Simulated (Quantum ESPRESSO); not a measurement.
# Grüneisen parameters and expansion of AlAs (F-43m), part 2 of 8

Aim: how the vibrations of AlAs shift with volume, and the expansion that follows.

Measurements to reproduce:
- heat capacity C_P per formula unit 45.8 J/mol/K and bulk modulus 77 GPa near room temperature (given in “High-Throughput Prediction of Finite-Temperature Properties using the Quasi-Harmonic Approximation”, 2016, arXiv:1603.06924)

Quantum ESPRESSO 7.5; DFT LDA, scalar-relativistic, plane waves, PseudoDojo norm-conserving pseudopotentials.

So far. Step 2 (A first coarse run): The start is under -1.5 GPa at this level and looks like an insulator or semiconductor on this mesh.

## Step 3: Finding the static equilibrium

The vibrations must be taken about the equilibrium of this functional, not about the starting cell, so the structure is relaxed.

relax.in reads:

```
&control
   calculation = 'vc-relax'
   prefix = 'x'
   outdir = './tmp'
   pseudo_dir = './pseudo'
   tprnfor = .true.
   tstress = .true.
   forc_conv_thr = 2.0d-05
   etot_conv_thr = 1.0d-07
   nstep = 40
/
&system
   ibrav = 0
   nat = 2
   ntyp = 2
   ecutwfc = 80.0
   occupations = 'fixed'
   nbnd = 11
/
&electrons
   conv_thr = 1.0d-11
   mixing_beta = 0.7
   electron_maxstep = 100
/
&ions
/
&cell
   press_conv_thr = 0.1
/
ATOMIC_SPECIES
 Al     26.9815  Al.upf
 As     74.9216  As.upf
CELL_PARAMETERS angstrom
     0.000000000    2.830400000    2.830400000
     2.830400000    0.000000000    2.830400000
     2.830400000    2.830400000    0.000000000
ATOMIC_POSITIONS crystal
 Al     0.000000000   0.000000000   0.000000000
 As     0.250000000   0.250000000   0.250000000
K_POINTS automatic
 8 8 8 0 0 0
```

Launch:

```sh
OMP_NUM_THREADS=1 mpirun -n 8 pw.x -nk 8 -in relax.in > relax.out
```

Log:

```text
[banner, memory and clock lines left out]
Program PWSCF v.7.5

     Message from routine setup:
     using ibrav=0 with symmetry is DISCOURAGED, use correct ibrav instead

     G-vector sticks info

     bravais-lattice index     =            0
     lattice parameter (alat)  =       7.5642  a.u.
     unit-cell volume          =     306.0343 (a.u.)^3
     number of atoms/cell      =            2
     number of atomic types    =            2
     number of electrons       =        18.00
     number of Kohn-Sham states=           11
     kinetic-energy cutoff     =      80.0000  Ry
     charge density cutoff     =     320.0000  Ry
     scf convergence threshold =      1.0E-11
     mixing beta               =       0.7000
     number of iterations used =            8  plain     mixing
     energy convergence thresh.=      1.0E-07
     force convergence thresh. =      2.0E-05
     press convergence thresh. =      1.0E-01
     Exchange-correlation= SLA  PW   NOGX NOGC
                           (   1   4   0   0   0   0   0)
     nstep                     =           40

     celldm(1)=   7.564177  celldm(2)=   0.000000  celldm(3)=   0.000000
     celldm(4)=   0.000000  celldm(5)=   0.000000  celldm(6)=   0.000000

     crystal axes: (cart. coord. in units of alat)
               a(1) = (   0.000000   0.707107   0.707107 )
               a(2) = (   0.707107   0.000000   0.707107 )
               a(3) = (   0.707107   0.707107   0.000000 )

     reciprocal axes: (cart. coord. in units 2 pi/alat)
               b(1) = ( -0.707107  0.707107  0.707107 )
               b(2) = (  0.707107 -0.707107  0.707107 )
               b(3) = (  0.707107  0.707107 -0.707107 )

     PseudoPot. # 1 for Al read from file:
     ./pseudo/Al.upf
     Pseudo is Norm-conserving + core correction, Zval =  3.0
     Using radial grid of 1854 points,  6 beta functions with:
                l(1) =   0
                l(2) =   0
                l(3) =   1
                l(4) =   1
                l(5) =   2
                l(6) =   2

     PseudoPot. # 2 for As read from file:
     ./pseudo/As.upf
     Pseudo is Norm-conserving + core correction, Zval = 15.0
     Using radial grid of 1326 points,  6 beta functions with:
                l(1) =   0
                l(2) =   0
                l(3) =   1
                l(4) =   1
                l(5) =   2
                l(6) =   2

     atomic species   valence    mass     pseudopotential
     Al                3.00    26.98150     Al( 1.00)
     As               15.00    74.92160     As( 1.00)

     24 Sym. Ops. (no inversion) found

   Cartesian axes

     site n.     atom                  positions (alat units)
         1        Al     tau(   1) = (   0.0000000   0.0000000   0.0000000  )
         2        As     tau(   2) = (   0.3535534   0.3535534   0.3535534  )

     number of k points=    29
                       cart. coord. in units 2pi/alat
        k(    1) = (   0.0000000   0.0000000   0.0000000), wk =   0.0039062
        k(    2) = (   0.0883883   0.0883883  -0.0883883), wk =   0.0312500
        k(    3) = (   0.1767767   0.1767767  -0.1767767), wk =   0.0312500
        k(    4) = (   0.2651650   0.2651650  -0.2651650), wk =   0.0312500
        k(    5) = (  -0.3535534  -0.3535534   0.3535534), wk =   0.0156250
        k(    6) = (   0.1767767   0.0000000   0.0000000), wk =   0.0234375
        k(    7) = (   0.2651650   0.0883883  -0.0883883), wk =   0.0937500
        k(    8) = (   0.3535534   0.1767767  -0.1767767), wk =   0.0937500
        k(    9) = (  -0.2651650  -0.4419417   0.4419417), wk =   0.0937500
        k(   10) = (  -0.1767767  -0.3535534   0.3535534), wk =   0.0937500
        k(   11) = (  -0.0883883  -0.2651650   0.2651650), wk =   0.0937500
        k(   12) = (   0.0000000  -0.1767767   0.1767767), wk =   0.0468750
        k(   13) = (   0.3535534   0.0000000   0.0000000), wk =   0.0234375
        k(   14) = (   0.4419417   0.0883883  -0.0883883), wk =   0.0937500
        k(   15) = (  -0.1767767  -0.5303301   0.5303301), wk =   0.0937500
        k(   16) = (  -0.0883883  -0.4419417   0.4419417), wk =   0.0937500
[...]
Dense  grid:    29603 G-vectors     FFT dimensions: (  45,  45,  45)

     Initial potential from superposition of free atoms

     starting charge      17.9976, renormalised to      18.0000
     Starting wfcs are   13 randomized atomic wfcs

     per-process dynamical memory:    23.1 Mb

     Self-consistent Calculation

     iteration #  1     ecut=    80.00 Ry     beta= 0.70
     Davidson diagonalization with overlap
     ethr =  1.00E-02,  avg # of iterations =  3.4

     Threshold (ethr) on eigenvalues was too large:
     Diagonalizing with lowered threshold

     Davidson diagonalization with overlap
     ethr =  3.57E-04,  avg # of iterations =  2.8

     total energy              =    -216.73231453 Ry
     estimated scf accuracy    <       0.06612920 Ry

     iteration #  2     ecut=    80.00 Ry     beta= 0.70
     Davidson diagonalization with overlap
     ethr =  3.67E-04,  avg # of iterations =  2.0

     total energy              =    -216.74262587 Ry
     estimated scf accuracy    <       0.00708041 Ry

     iteration #  3     ecut=    80.00 Ry     beta= 0.70
     Davidson diagonalization with overlap
     ethr =  3.93E-05,  avg # of iterations =  2.9

     total energy              =    -216.74405635 Ry
     estimated scf accuracy    <       0.00029874 Ry

     iteration #  4     ecut=    80.00 Ry     beta= 0.70
     Davidson diagonalization with overlap
     ethr =  1.66E-06,  avg # of iterations =  5.1

     total energy              =    -216.74407617 Ry
     estimated scf accuracy    <       0.00001456 Ry

     iteration #  5     ecut=    80.00 Ry     beta= 0.70
     Davidson diagonalization with overlap
     ethr =  8.09E-08,  avg # of iterations =  3.3

     total energy              =    -216.74408095 Ry
     estimated scf accuracy    <       0.00000183 Ry

     iteration #  6     ecut=    80.00 Ry     beta= 0.70
     Davidson diagonalization with overlap
     ethr =  1.02E-08,  avg # of iterations =  2.1

     total energy              =    -216.74408114 Ry
     estimated scf accuracy    <       0.00000010 Ry

     iteration #  7     ecut=    80.00 Ry     beta= 0.70
     Davidson diagonalization with overlap
     ethr =  5.73E-10,  avg # of iterations =  3.9

     total energy              =    -216.74408119 Ry
     estimated scf accuracy    <       0.00000002 Ry

     iteration #  8     ecut=    80.00 Ry     beta= 0.70
     Davidson diagonalization with overlap
     ethr =  1.08E-10,  avg # of iterations =  2.2

[...]
Using radial grid of 1854 points,  6 beta functions with:
                l(1) =   0
                l(2) =   0
                l(3) =   1
                l(4) =   1
                l(5) =   2
                l(6) =   2

     PseudoPot. # 2 for As read from file:
     ./pseudo/As.upf
     Pseudo is Norm-conserving + core correction, Zval = 15.0
     Using radial grid of 1326 points,  6 beta functions with:
                l(1) =   0
                l(2) =   0
                l(3) =   1
                l(4) =   1
                l(5) =   2
                l(6) =   2

     atomic species   valence    mass     pseudopotential
     Al                3.00    26.98150     Al( 1.00)
     As               15.00    74.92160     As( 1.00)

     24 Sym. Ops. (no inversion) found

   Cartesian axes

     site n.     atom                  positions (alat units)
         1        Al     tau(   1) = (  -0.0000000   0.0000000  -0.0000000  )
         2        As     tau(   2) = (   0.3511711   0.3511711   0.3511711  )

     number of k points=    29
                       cart. coord. in units 2pi/alat
[...]
k(   22) = (   0.3559519   0.1779759   0.0000000), wk =   0.0937500
        k(   23) = (  -0.2669639  -0.4449398   0.6229158), wk =   0.1875000
        k(   24) = (  -0.1779759  -0.3559519   0.5339278), wk =   0.0937500
        k(   25) = (  -0.1779759  -0.5339278   0.7119038), wk =   0.0937500
        k(   26) = (  -0.0889880  -0.4449398   0.6229158), wk =   0.1875000
        k(   27) = (  -0.0000000  -0.3559519   0.5339278), wk =   0.0937500
        k(   28) = (  -0.7119038   0.1779759   0.0000000), wk =   0.0468750
        k(   29) = (  -0.7119038   0.3559519   0.0000000), wk =   0.0234375

     Dense  grid:    29003 G-vectors     FFT dimensions: (  45,  45,  45)

     Initial potential from superposition of free atoms

     starting charge      17.9976, renormalised to      18.0000
     Starting wfcs are   13 randomized atomic wfcs

     per-process dynamical memory:    26.3 Mb

     Self-consistent Calculation

[...]
total energy              =    -216.74435859 Ry
[...]
iteration #  5     ecut=    80.00 Ry     beta= 0.70
     Davidson diagonalization with overlap
     ethr =  6.30E-08,  avg # of iterations =  3.0

     total energy              =    -216.74436286 Ry
     estimated scf accuracy    <       0.00000192 Ry

     iteration #  6     ecut=    80.00 Ry     beta= 0.70
     Davidson diagonalization with overlap
     ethr =  1.06E-08,  avg # of iterations =  2.0

     total energy              =    -216.74436319 Ry
     estimated scf accuracy    <       0.00000001 Ry

     iteration #  7     ecut=    80.00 Ry     beta= 0.70
     Davidson diagonalization with overlap
     ethr =  6.80E-11,  avg # of iterations =  4.5

     total energy              =    -216.74436320 Ry
     estimated scf accuracy    <          9.3E-09 Ry

     iteration #  8     ecut=    80.00 Ry     beta= 0.70
     Davidson diagonalization with overlap
     ethr =  5.18E-11,  avg # of iterations =  2.3

     total energy              =    -216.74436321 Ry
     estimated scf accuracy    <          2.3E-09 Ry

     iteration #  9     ecut=    80.00 Ry     beta= 0.70
     Davidson diagonalization with overlap
     ethr =  1.26E-11,  avg # of iterations =  2.0

     total energy              =    -216.74436321 Ry
     estimated scf accuracy    <          1.5E-11 Ry

     iteration # 10     ecut=    80.00 Ry     beta= 0.70
     Davidson diagonalization with overlap
     ethr =  1.00E-13,  avg # of iterations =  4.4

     total energy              =    -216.74436321 Ry
     estimated scf accuracy    <          2.4E-12 Ry

     iteration # 11     ecut=    80.00 Ry     beta= 0.70
     Davidson diagonalization with overlap
     ethr =  1.00E-13,  avg # of iterations =  1.0

     total energy              =    -216.74436321 Ry
     estimated scf accuracy    <          9.5E-13 Ry

     iteration # 12     ecut=    80.00 Ry     beta= 0.70
     Davidson diagonalization with overlap
     ethr =  1.00E-13,  avg # of iterations =  1.0

     End of self-consistent calculation

          k = 0.0000 0.0000 0.0000 (  3695 PWs)   bands (ev):

[...]
k = 0.0890 0.0890-0.0890 (  3623 PWs)   bands (ev):

[...]
k = 0.1780 0.1780-0.1780 (  3644 PWs)   bands (ev):

[...]
k = 0.2670 0.2670-0.2670 (  3630 PWs)   bands (ev):

[...]
k = 0.1780 0.0000 0.0000 (  3631 PWs)   bands (ev):

[...]
k = 0.2670 0.0890-0.0890 (  3628 PWs)   bands (ev):

[...]
k = 0.3560 0.1780-0.1780 (  3636 PWs)   bands (ev):

[...]
k = 0.3560 0.0000 0.0000 (  3615 PWs)   bands (ev):

[...]
k = 0.4449 0.0890-0.0890 (  3610 PWs)   bands (ev):

[...]
k =-0.0890-0.4449 0.4449 (  3619 PWs)   bands (ev):

[...]
k =-0.0000-0.3560 0.3560 (  3635 PWs)   bands (ev):

[...]
k = 0.5339-0.0000 0.0000 (  3607 PWs)   bands (ev):

[...]
k =-0.0890-0.6229 0.6229 (  3617 PWs)   bands (ev):

[...]
k = 0.0000-0.5339 0.5339 (  3620 PWs)   bands (ev):

[...]
k =-0.7119 0.0000 0.0000 (  3572 PWs)   bands (ev):

[...]
k = 0.3560 0.1780 0.0000 (  3622 PWs)   bands (ev):

   -28.0977 -28.0967 -28.0966 -28.0847 -28.0842  -4.6079   2.6448   4.4691
     5.4765  10.0295  10.7438

          k =-0.2670-0.4449 0.6229 (  3617 PWs)   bands (ev):

   -28.0974 -28.0966 -28.0962 -28.0847 -28.0842  -4.1029   1.6137   3.8696
     5.0839  10.1189  10.9052

          k =-0.1780-0.3560 0.5339 (  3616 PWs)   bands (ev):

   -28.0972 -28.0967 -28.0961 -28.0846 -28.0842  -3.8412   1.1230   3.7162
     4.8956  10.1138  10.6700

          k =-0.1780-0.5339 0.7119 (  3615 PWs)   bands (ev):

   -28.0980 -28.0961 -28.0958 -28.0849 -28.0839  -3.9068   1.5868   3.8535
     4.3841   9.2077  10.1433

          k =-0.0890-0.4449 0.6229 (  3621 PWs)   bands (ev):

   -28.0975 -28.0964 -28.0957 -28.0848 -28.0840  -3.6259   1.2961   3.1802
     4.2146   9.6243  11.5673

          k =-0.0000-0.3560 0.5339 (  3622 PWs)   bands (ev):

   -28.0972 -28.0967 -28.0959 -28.0847 -28.0841  -3.7257   1.4174   3.0304
     4.5401  10.0938  11.7279

          k =-0.7119 0.1780 0.0000 (  3624 PWs)   bands (ev):

   -28.0981 -28.0959 -28.0955 -28.0850 -28.0838  -3.5327   1.1176   3.7108
     3.8689   8.8869   9.8251

          k =-0.7119 0.3560 0.0000 (  3636 PWs)   bands (ev):

   -28.0973 -28.0968 -28.0955 -28.0848 -28.0840  -3.5159   1.3235   3.2035
     3.5712  10.7457  12.1471

     highest occupied, lowest unoccupied level (ev):     6.4728    7.7931

!    total energy              =    -216.74436321 Ry
     estimated scf accuracy    <          1.8E-14 Ry

     The total energy is the sum of the following terms:
     one-electron contribution =    -134.47524417 Ry
     hartree contribution      =      74.50630966 Ry
     xc contribution           =     -49.01055703 Ry
     ewald contribution        =    -107.76487167 Ry

     convergence has been achieved in  12 iterations

     Forces acting on atoms (cartesian axes, Ry/au):

     atom    1 type  1   force =     0.00000000    0.00000000    0.00000000
     atom    2 type  2   force =     0.00000000    0.00000000    0.00000000

     Total force =     0.000000     Total SCF correction =     0.000000

     Computing stress (Cartesian axis) and pressure

          total   stress  (Ry/bohr**3)                   (kbar)     P=       -0.63
  -0.00000430   0.00000000   0.00000000           -0.63        0.00        0.00
   0.00000000  -0.00000430  -0.00000000            0.00       -0.63       -0.00
   0.00000000   0.00000000  -0.00000430            0.00        0.00       -0.63

     XML data file, charge density, pseudopotentials, collected wavefunctions
```

The job ended after 18 s (8 MPI ranks of Arm Neoverse V1, shared host).

Step by step:

| step | energy less that of the first step (eV) | largest force (eV/Å) | volume (Å³) |
| --- | --- | --- | --- |
| 1 | 0.0000 | 0.0000 | 45.35 |
| 2 | -0.0027 | 0.0000 | 45.00 |
| 3 | -0.0044 | 0.0000 | 44.47 |
| 4 | -0.0044 | 0.0000 | 44.44 |
| 5 | -0.0044 | 0.0000 | 44.44 |
| 6 | -0.0038 | 0.0000 | 44.44 |

| conventional cell, symmetrised | before | after | change |
| --- | --- | --- | --- |
| a (Å) | 5.661 | 5.623 | -0.7 % |
| b (Å) | 5.661 | 5.623 | -0.7 % |
| c (Å) | 5.661 | 5.623 | -0.7 % |
| volume (Å³/atom) | 22.67 | 22.22 | -2.0 % |

The relaxed structure:

```xyz
2
Lattice="0.0000 2.8113 2.8113 2.8113 0.0000 2.8113 2.8113 2.8113 0.0000" Properties=species:S:1:pos:R:3 pbc="T T T"
Al    0.0000    0.0000    0.0000
As    1.4057    1.4057    1.4057
```

This step gave:

- volume per atom: 22.22 Å³
- pressure: -0.063 GPa
- gap on the k-mesh: 1.320 eV

After the last step pw.x solved the final cell once more on a basis chosen for it, which moves the energy without moving the atoms.

[end of part 2 of 8]

[Logs are printed without paths, hosts, clocks, repeated set-up lines and the standing remarks that a program may print on its own settings, such as how far it seeks lower states.]

[Hosts, paths, dates, database ids (printed as entryN), source tags and the programs' standing remarks are cut or masked in the printed files.]

[A step with changed settings may run another functional than the one named; its input shows which.]

[Of the runs on displaced cells, only some may be shown.]
